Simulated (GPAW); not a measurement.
An input for GPAW 26.7.0 (Cs2O (R-3m)):

```python
import json
import numpy as np
from gpaw.mpi import world
from gpaw.response.g0w0 import G0W0

gw = G0W0('full.gpw',
    filename='gw',
    kpts=[0, 6],
    bands=(10, 14),
    ecut=30,
    nbands=37,
    integrate_gamma='WS',
    ppa=True,
    xc='rALDA',
    fxc_mode='GWG')
gw.calculate()
res = {mode: {k: v for k, v in r.items() if k != 'sigma_eskwn'}
       for mode, r in gw.all_results.items()}

if world.rank == 0:
    with open('result.json', 'w') as f:
        json.dump(res, f, default=lambda x: x.tolist())
```

```sh
mpirun -n 4 gpaw python run.py
```

The stored states that it reads are on a 4×4×4 mesh. The structure is trigonal, space group R-3m (No. 166). Conventional cell: a = 4.256 Å, b = 4.256 Å, c = 18.990 Å, α = 90.00°, β = 90.00°, γ = 120.00°. Cs has 3 O at 2.86 Å nearest. Nearest to O lie 6 Cs at 2.86 Å. Farther neighbours and most contacts between anions are not listed.

Question: How long will it take on 4 MPI ranks of Arm Neoverse V1, shared host, and how much memory?

It took 2.4 min; on shared hardware allow 72 s to 4.8 min. Peak host memory was 3.9 GiB.

The screening grows as filled bands × empty bands × pairs of k points, times the square of the screening basis for the matrix.

[Paths, hosts, dates, memory and timing lines, banners, echoed tables and standing remarks are left out of the program output.]

[Logs are printed without paths, hosts, clocks, repeated set-up lines and the standing remarks that a program may print on its own settings, such as how far it seeks lower states.]

[Runs of the session that timed out or met a known fault of the program may be left out.]

[Hosts, paths, dates, database ids (printed as entryN), source tags and the programs' standing remarks are cut or masked in the printed files.]
